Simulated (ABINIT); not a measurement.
# LiHF2 (C2/m): G0W0 in ABINIT against the plane-wave cutoff, part 2 of 2

Aim: move the plane-wave cutoff of a G0W0 run on LiHF2 (C2/m) over a wide range.

ABINIT 10.8.3; PBEsol and many-body steps on it, plane waves. Known limits of the many-body steps: not at the basis limit; coarse k mesh.

So far. Step 5 (Empty states on the mesh, 4×4×2 mesh, 26 bands): On this mesh the gap is 8.408 eV. Step 6 (Screening, 4×4×2 mesh, 22 bands, screening to 106.1 eV): Local fields lower ε∞ by 4 %. On a Γ-centred mesh this coarse the value itself is usually too large, while a short band sum pulls it down.

**8. Screening, 4×4×2 mesh, 22 bands, screening to 106.1 eV**

This step: RPA screening on PBEsol, plane waves, norm-conserving pseudopotentials.

run.abi reads:

```
acell 3*1.0 Angstrom
rprim 
  2.547496000000 -1.534899000000 0.000000000000
  2.547496000000 1.534899000000 0.000000000000
  -2.526944000000 -0.000000000000 4.201520000000
ntypat 3
znucl 3 1 9
natom 4
typat 1 2 3 3
xred 
  0.000000000000 0.000000000000 0.000000000000
  0.000000000000 0.000000000000 0.500000000000
  0.209803000000 0.209803000000 0.750702000000
  0.790197000000 0.790197000000 0.249298000000
pp_dirpath "pseudos"
pseudos "Li.upf, H.upf, F.upf"
ecut 29
ngkpt 4 4 2
nshiftk 1
shiftk 0 0 0
kptopt 1
chksymbreak 0
istwfk *1
occopt 1
irdwfk 1
optdriver 3
nband 22
ecuteps 3.9
inclvkb 2
awtr 1
symchi 1
indata_prefix "in"
outdata_prefix "out"
tmpdata_prefix "tmp"
```

Launch:

```console
$ OMP_NUM_THREADS=1 mpirun -n 4 abinit run.abi > log
```

Numbers of over 12 decimals in the logs are rounded to 6 here.

The log of the run:

```text
.Version 10.8.3 of ABINIT. v10.8.2 released Aug 2026.

 Symmetries : space group C2/m (# 12); Bravais mC (1-face-center monocl.)
[... echo of the input left out ...]
== DATASET  1 ==================================================================
-   mpi_nproc: 4, omp_nthreads: 1 (-1 if OMP is not activated)

--- !DatasetInfo
iteration_state: {dtset: 1, }
dimensions: {natom: 4, nkpt: 14, mband: 22, nsppol: 1, nspinor: 1, nspden: 1, mpw: 1668, }
cutoff_energies: {ecut:  29.0, pawecutdg:  -1.0, }
electrons: {nelect:   1.80000000E+01, charge:   0.00000000E+00, occopt:   1.00000000E+00, tsmear:   1.00000000E-02, }

 SCREENING: Calculation of the susceptibility and dielectric matrices

 Based on a program developped by R.W. Godby, V. Olevano, G. Onida, and L. Reining.
 Incorporated in ABINIT by V. Olevano, G.-M. Rignanese, and M. Torrent.
.Using double precision arithmetic ; gwpc =  8

[... cell and pseudopotentials left out ...]
--------------------------------------------------------------------------------

 ==== K-mesh for the wavefunctions ====
 Number of points in the irreducible wedge :    14
[... list of points left out ...]
 Together with  4 symmetry operations and time-reversal symmetry
 yields    32 points in the full Brillouin Zone.

 ==== Q-mesh for the screening function ====
 Number of points in the irreducible wedge :    14
[... list of points left out ...]
 Together with  4 symmetry operations and time-reversal symmetry
 yields    32 points in the full Brillouin Zone.

 setmesh: FFT mesh size selected  =    18x   18x   27
          total number of points  =         8748

 vcoul_init : cutoff-mode = AUXILIARY_FUNCTION
 q-points for optical limit:   1
     1)      0.000010    0.000020    0.000030

- screening: taking advantage of time-reversal symmetry
- Maximum band index for partially occupied states nbvw = 9
- Remaining bands to be divided among processors   nbcw = 13
- Number of bands treated by each node ~3

 Number of electrons calculated from density =   18.0000; Expected =   18.0000
 average of density, n =  0.081179
 r_s =    1.4327
 omega_plasma =   27.4839 [eV]

 calculating chi0 at frequencies [eV] :
  1    0.000000E+00    0.000000E+00
  2    0.000000E+00    2.748392E+01

--------------------------------------------------------------------------------
  q-point number  1        q = ( 0.000000, 0.000000, 0.000000) [r.l.u.]
--------------------------------------------------------------------------------
[... chi0 elements left out ...]
 For q-point:  0.000010 0.000020 0.000030
  dielectric constant =   2.0231
  dielectric constant without local fields =   2.1033

  Average fulfillment of the sum rule on Im[epsilon] for q-point    1 :     20.99  [%]
[... wings left out ...]
  q-point number  2        q = ( 0.250000, 0.000000, 0.000000) [r.l.u.]
--------------------------------------------------------------------------------
[... chi0 elements left out ...]
  Average fulfillment of the sum rule on Im[epsilon] for q-point    2 :     32.95  [%]

 [... 12 further q-points ...]
```

It took 3.5 s on 4 MPI ranks of Arm Neoverse V2, shared host; peak memory 0.37 GiB.

This step gave:

```
ε∞ with local fields, on this mesh, along the program's q direction : 2.023
the same without local fields                                       : 2.103
plasma frequency                                                    : 27.48 eV
plane waves in the screening matrix                                 : 89
```

**9. 29 Ha**

The self-energy is evaluated for the states that the input lists, and the levels follow from it, in one-shot runs by the linearised quasiparticle equation.

This step: G0W0 on PBEsol, plane waves, norm-conserving pseudopotentials.

Changes to run.abi since step 8:

```diff
@@ -25,8 +25,17 @@
 irdwfk 1
-optdriver 3
+optdriver 4
 nband 22
+gwcalctyp 0
+ecutsigx 29
+symsigma 1
+nkptgw 2
+kptgw 
+  0.0000000000 0.0000000000 0.5000000000
+  0.0000000000 0.0000000000 0.0000000000
+bdgw 
+  8 11
+  8 11
 ecuteps 3.9
-inclvkb 2
-awtr 1
-symchi 1
+irdscr 1
+ppmodel 1
 indata_prefix "in"
```

The log of the run:

```text
.Version 10.8.3 of ABINIT. v10.8.2 released Aug 2026.

 Symmetries : space group C2/m (# 12); Bravais mC (1-face-center monocl.)
[... echo of the input left out ...]
== DATASET  1 ==================================================================
-   mpi_nproc: 4, omp_nthreads: 1 (-1 if OMP is not activated)

--- !DatasetInfo
iteration_state: {dtset: 1, }
dimensions: {natom: 4, nkpt: 14, mband: 22, nsppol: 1, nspinor: 1, nspden: 1, mpw: 1668, }
cutoff_energies: {ecut:  29.0, pawecutdg:  -1.0, }
electrons: {nelect:   1.80000000E+01, charge:   0.00000000E+00, occopt:   1.00000000E+00, tsmear:   1.00000000E-02, }

 SIGMA: Calculation of the GW corrections

 Based on a program developped by R.W. Godby, V. Olevano, G. Onida, and L. Reining.
 Incorporated in ABINIT by V. Olevano, G.-M. Rignanese, and M. Torrent.
.Using double precision arithmetic ; gwpc =  8

[... cell and pseudopotentials left out ...]
--------------------------------------------------------------------------------

 ==== K-mesh for the wavefunctions ====
 Number of points in the irreducible wedge :    14
[... list of points left out ...]
 Together with  4 symmetry operations and time-reversal symmetry
 yields    32 points in the full Brillouin Zone.

 ==== Q-mesh for screening function ====
 Number of points in the irreducible wedge :    14
[... list of points left out ...]
 Together with  4 symmetry operations and time-reversal symmetry
 yields    32 points in the full Brillouin Zone.

 vcoul_init : cutoff-mode = AUXILIARY_FUNCTION
 q-points for optical limit:   1
     1)      0.000010    0.000020    0.000030
 setmesh: FFT mesh size selected  =    25x   25x   40
          total number of points  =        25000

 Number of electrons calculated from density =   18.0000; Expected =   18.0000
[...]
number of omega for Sigma on real axis              0
 max omega for Sigma on real axis  [eV]           0.00
 zcut for avoiding poles [eV]                     0.10

 EPSILON^-1 parameters (SCR file):
 dimension of the eps^-1 matrix on file             89
 dimension of the eps^-1 matrix used                89
 number of plane-waves for wavefunctions          1655
 number of bands                                    22
 number of q-points in IBZ                          14
 number of frequencies                               2
 number of real frequencies                          1
 number of imag frequencies                          1

 matrix elements of self-energy operator (all in [eV])

 Perturbative Calculation

--- !SelfEnergy_ee
iteration_state: {dtset: 1, }
kpoint     : [   0.000,    0.000,    0.500, ]
spin       : 1
KS_gap     :    9.592
QP_gap     :   14.292
Delta_QP_KS:    4.700
data: !SigmaeeData |
     Band     E0 <VxcDFT>   SigX SigC(E0)      Z dSigC/dE  Sig(E)    E-E0       E
        8  -2.715 -22.432 -30.325   4.928   0.831  -0.203 -24.896  -2.464  -5.179
        9  -2.604 -22.698 -30.584   4.961   0.830  -0.205 -25.126  -2.428  -5.032
       10   6.988 -10.423  -5.677  -2.218   0.899  -0.113  -8.151   2.272   9.260
[...]
--- !SelfEnergy_ee
iteration_state: {dtset: 1, }
kpoint     : [   0.000,    0.000,    0.000, ]
spin       : 1
KS_gap     :    8.522
QP_gap     :   12.868
Delta_QP_KS:    4.345
data: !SigmaeeData |
     Band     E0 <VxcDFT>   SigX SigC(E0)      Z dSigC/dE  Sig(E)    E-E0       E
[...]
10   5.798 -10.764  -6.112  -2.264   0.900  -0.111  -8.614   2.149   7.947
       11  10.151  -8.553  -3.430  -2.444   0.905  -0.105  -6.128   2.425  12.576

== END DATASET(S) ==============================================================
================================================================================

 -outvars: echo values of variables after computation  --------
           etotal      0.0000000000E+00
            nband          22
             nkpt          14
          spgroup          12
 [... the other variables as echoed above ...]

 Calculation completed.
```

Run time: 2.1 s. Hardware: 4 MPI ranks; peak memory 0.1 GiB; 8.1 s of CPU time.

Numbers from this step:

* G0W0 gap on the points computed: 12.87 eV
* starting gap on the mesh: 8.402 eV
* k of the valence top: 0, 0, 0
* k of the conduction bottom: 0, 0, 0
* Z at the valence top: 0.834
* Z at the conduction bottom: 0.9
* least direct G0W0 gap on the computed points: 12.87 eV

The gap on the mesh goes from 8.40 eV to 12.87 eV, a correction of +4.46 eV.

**10. Screening, 4×4×2 mesh, 22 bands, screening to 106.1 eV**

This step: RPA screening on PBEsol, plane waves, norm-conserving pseudopotentials.

Changes to run.abi since step 9:

```diff
@@ -16,3 +16,3 @@
 pseudos "Li.upf, H.upf, F.upf"
-ecut 29
+ecut 36
 ngkpt 4 4 2
@@ -25,17 +25,8 @@
 irdwfk 1
-optdriver 4
+optdriver 3
 nband 22
-gwcalctyp 0
-ecutsigx 29
-symsigma 1
-nkptgw 2
-kptgw 
-  0.0000000000 0.0000000000 0.5000000000
-  0.0000000000 0.0000000000 0.0000000000
-bdgw 
-  8 11
-  8 11
 ecuteps 3.9
-irdscr 1
-ppmodel 1
+inclvkb 2
+awtr 1
+symchi 1
 indata_prefix "in"
```

The log of the run:

```text
.Version 10.8.3 of ABINIT. v10.8.2 released Aug 2026.

 Symmetries : space group C2/m (# 12); Bravais mC (1-face-center monocl.)
[... echo of the input left out ...]
== DATASET  1 ==================================================================
-   mpi_nproc: 4, omp_nthreads: 1 (-1 if OMP is not activated)

--- !DatasetInfo
iteration_state: {dtset: 1, }
dimensions: {natom: 4, nkpt: 14, mband: 22, nsppol: 1, nspinor: 1, nspden: 1, mpw: 2327, }
cutoff_energies: {ecut:  36.0, pawecutdg:  -1.0, }
[...]
--------------------------------------------------------------------------------
[... chi0 elements left out ...]
 For q-point:  0.000010 0.000020 0.000030
  dielectric constant =   2.0211
  dielectric constant without local fields =   2.1010

  Average fulfillment of the sum rule on Im[epsilon] for q-point    1 :     20.97  [%]
[... wings left out ...]
  q-point number  2        q = ( 0.250000, 0.000000, 0.000000) [r.l.u.]
--------------------------------------------------------------------------------
[... chi0 elements left out ...]
  Average fulfillment of the sum rule on Im[epsilon] for q-point    2 :     32.91  [%]

 [... 12 further q-points ...]
```

Wall time 3.8 s (4 MPI ranks); peak memory 0.42 GiB; 15 s of CPU time.

Numbers from this step:

```
ε∞ with local fields, on this mesh, along the program's q direction : 2.021
the same without local fields                                       : 2.101
plasma frequency                                                    : 27.48 eV
plane waves in the screening matrix                                 : 89
```

**11. 36 Ha**

This step: G0W0 on PBEsol, plane waves, norm-conserving pseudopotentials.

Changes to run.abi since step 10:

```diff
@@ -25,8 +25,17 @@
 irdwfk 1
-optdriver 3
+optdriver 4
 nband 22
+gwcalctyp 0
+ecutsigx 36
+symsigma 1
+nkptgw 2
+kptgw 
+  0.0000000000 0.0000000000 0.5000000000
+  0.0000000000 0.0000000000 0.0000000000
+bdgw 
+  8 11
+  8 11
 ecuteps 3.9
-inclvkb 2
-awtr 1
-symchi 1
+irdscr 1
+ppmodel 1
 indata_prefix "in"
```

The log of the run:

```text
.Version 10.8.3 of ABINIT. v10.8.2 released Aug 2026.

 Symmetries : space group C2/m (# 12); Bravais mC (1-face-center monocl.)
[... echo of the input left out ...]
== DATASET  1 ==================================================================
-   mpi_nproc: 4, omp_nthreads: 1 (-1 if OMP is not activated)

--- !DatasetInfo
iteration_state: {dtset: 1, }
dimensions: {natom: 4, nkpt: 14, mband: 22, nsppol: 1, nspinor: 1, nspden: 1, mpw: 2327, }
cutoff_energies: {ecut:  36.0, pawecutdg:  -1.0, }
[...]
Band     E0 <VxcDFT>   SigX SigC(E0)      Z dSigC/dE  Sig(E)    E-E0       E
[...]
10   5.807 -10.780  -6.129  -2.263   0.900  -0.111  -8.631   2.150   7.957
       11  10.146  -8.563  -3.435  -2.443   0.905  -0.105  -6.132   2.431  12.577

== END DATASET(S) ==============================================================
================================================================================

 -outvars: echo values of variables after computation  --------
           etotal      0.0000000000E+00
            nband          22
             nkpt          14
          spgroup          12
 [... the other variables as echoed above ...]

 Calculation completed.
```

Run time: 2.3 s. Hardware: 4 MPI ranks; peak memory 0.11 GiB; 8.8 s of CPU time.

This step gave:

| Item | Value |
| --- | --- |
| G0W0 gap on the points computed | 12.88 eV |
| starting gap on the mesh | 8.408 eV |
| k of the valence top | 0, 0, 0 |
| k of the conduction bottom | 0, 0, 0 |
| least direct G0W0 gap on the computed points | 12.88 eV |

Against the run before, the gap moves by +0.017 eV.

**12. Screening, 4×4×2 mesh, 22 bands, screening to 106.1 eV**

This step: RPA screening on PBEsol, plane waves, norm-conserving pseudopotentials.

Changes to run.abi since step 11:

```diff
@@ -16,3 +16,3 @@
 pseudos "Li.upf, H.upf, F.upf"
-ecut 36
+ecut 45
 ngkpt 4 4 2
@@ -25,17 +25,8 @@
 irdwfk 1
-optdriver 4
+optdriver 3
 nband 22
-gwcalctyp 0
-ecutsigx 36
-symsigma 1
-nkptgw 2
-kptgw 
-  0.0000000000 0.0000000000 0.5000000000
-  0.0000000000 0.0000000000 0.0000000000
-bdgw 
-  8 11
-  8 11
 ecuteps 3.9
-irdscr 1
-ppmodel 1
+inclvkb 2
+awtr 1
+symchi 1
 indata_prefix "in"
```

The log of the run:

```text
.Version 10.8.3 of ABINIT. v10.8.2 released Aug 2026.

 Symmetries : space group C2/m (# 12); Bravais mC (1-face-center monocl.)
[... echo of the input left out ...]
== DATASET  1 ==================================================================
-   mpi_nproc: 4, omp_nthreads: 1 (-1 if OMP is not activated)

--- !DatasetInfo
iteration_state: {dtset: 1, }
dimensions: {natom: 4, nkpt: 14, mband: 22, nsppol: 1, nspinor: 1, nspden: 1, mpw: 3216, }
cutoff_energies: {ecut:  45.0, pawecutdg:  -1.0, }
[...]
--------------------------------------------------------------------------------
[... chi0 elements left out ...]
 For q-point:  0.000010 0.000020 0.000030
  dielectric constant =   2.0212
  dielectric constant without local fields =   2.1010

  Average fulfillment of the sum rule on Im[epsilon] for q-point    1 :     20.97  [%]
[... wings left out ...]
  q-point number  2        q = ( 0.250000, 0.000000, 0.000000) [r.l.u.]
--------------------------------------------------------------------------------
[... chi0 elements left out ...]
  Average fulfillment of the sum rule on Im[epsilon] for q-point    2 :     32.91  [%]

 [... 12 further q-points ...]
```

Elapsed: 3.6 s, on 4 MPI ranks; peak memory 0.49 GiB; 14 s of CPU time.

This step gave:

| Quantity | Value |
| --- | --- |
| ε∞ with local fields, on this mesh, along the program's q direction | 2.021 |
| the same without local fields | 2.101 |
| plasma frequency | 27.48 eV |
| plane waves in the screening matrix | 89 |

**13. 45 Ha**

This step: G0W0 on PBEsol, plane waves, norm-conserving pseudopotentials.

Changes to run.abi since step 12:

```diff
@@ -25,8 +25,17 @@
 irdwfk 1
-optdriver 3
+optdriver 4
 nband 22
+gwcalctyp 0
+ecutsigx 45
+symsigma 1
+nkptgw 2
+kptgw 
+  0.0000000000 0.0000000000 0.5000000000
+  0.0000000000 0.0000000000 0.0000000000
+bdgw 
+  8 11
+  8 11
 ecuteps 3.9
-inclvkb 2
-awtr 1
-symchi 1
+irdscr 1
+ppmodel 1
 indata_prefix "in"
```

The log of the run:

```text
.Version 10.8.3 of ABINIT. v10.8.2 released Aug 2026.

 Symmetries : space group C2/m (# 12); Bravais mC (1-face-center monocl.)
[... echo of the input left out ...]
== DATASET  1 ==================================================================
-   mpi_nproc: 4, omp_nthreads: 1 (-1 if OMP is not activated)

--- !DatasetInfo
iteration_state: {dtset: 1, }
dimensions: {natom: 4, nkpt: 14, mband: 22, nsppol: 1, nspinor: 1, nspden: 1, mpw: 3216, }
cutoff_energies: {ecut:  45.0, pawecutdg:  -1.0, }
[...]
Band     E0 <VxcDFT>   SigX SigC(E0)      Z dSigC/dE  Sig(E)    E-E0       E
[...]
10   5.808 -10.781  -6.131  -2.263   0.900  -0.111  -8.632   2.149   7.958
       11  10.147  -8.563  -3.435  -2.443   0.905  -0.105  -6.133   2.430  12.577

== END DATASET(S) ==============================================================
================================================================================

 -outvars: echo values of variables after computation  --------
           etotal      0.0000000000E+00
            nband          22
             nkpt          14
          spgroup          12
 [... the other variables as echoed above ...]

 Calculation completed.
```

The job ended after 2.4 s (4 MPI ranks; peak memory 0.13 GiB).

This step gave:

| Property | Result |
| --- | --- |
| G0W0 gap on the points computed | 12.89 eV |
| starting gap on the mesh | 8.408 eV |
| k of the valence top | 0, 0, 0 |
| k of the conduction bottom | 0, 0, 0 |
| least direct G0W0 gap on the computed points | 12.89 eV |

Against the run before, the gap moves by +0.006 eV.

**14. Side by side**

Times are wall times on 4 MPI ranks of Arm Neoverse V2, shared host, good to a factor of about two. A run's time includes the screening step that it read.

```
  run   mesh  bands  screening cutoff (eV)  DFT gap (eV)  gap on the mesh (eV)  direct (eV)  ε∞ used   time
22 Ha  4×4×2     22                  106.1         8.244                12.786       12.793     2.04  4.8 s
29 Ha  4×4×2     22                  106.1         8.402                12.867       12.867     2.02  5.6 s
36 Ha  4×4×2     22                  106.1         8.408                12.884       12.884     2.02  6.1 s
45 Ha  4×4×2     22                  106.1         8.408                12.890       12.890     2.02  6.1 s
```

**15. What came out**

```json
{
 "22 Ha": "12.786 eV",
 "29 Ha": "12.867 eV",
 "36 Ha": "12.884 eV",
 "45 Ha": "12.890 eV",
 "known limits": "not at the basis limit; coarse k mesh"
}
```

**Reading.** The setting moved: plane-wave cutoff. From 22 Ha to 45 Ha the gap moves by +0.10 eV. It holds to 0.03 eV from 29 Ha on. Bands and screening cutoff are coupled, so a series along one setting does not show full convergence. Bands and cutoff are finite, so the gap is not at the basis limit. The miss can reach some tenths of an eV and take either sign; the mesh is an error of its own. In the G0W0 runs levels were corrected at 2 k points alone, so a gap called «on the mesh» is the least over those, and an edge elsewhere would be missed. The 4×4×2 mesh is coarse for this cell, which bears on the long-range parts of exchange and screening.

[Paths, hosts, dates, memory and timing lines, banners, echoed tables and standing remarks are left out of the program output.]

[Logs are printed without paths, hosts, clocks, repeated set-up lines and the standing remarks that a program may print on its own settings, such as how far it seeks lower states.]

[Runs of the session that timed out or met a known fault of the program may be left out.]

[Hosts, paths, dates, database ids (printed as entryN), source tags and the programs' standing remarks are cut or masked in the printed files.]

[G0W0 gaps are taken among the corrected bands and points alone; a level outside them can change the order at an edge.]

[Where the unnamed code stands beside ABINIT at settings called matched, ABINIT's density can come from a denser mesh and the files from another edition; pairs whose starting gaps differed by over 0.03 eV were left out, so agreement reads better than it is.]
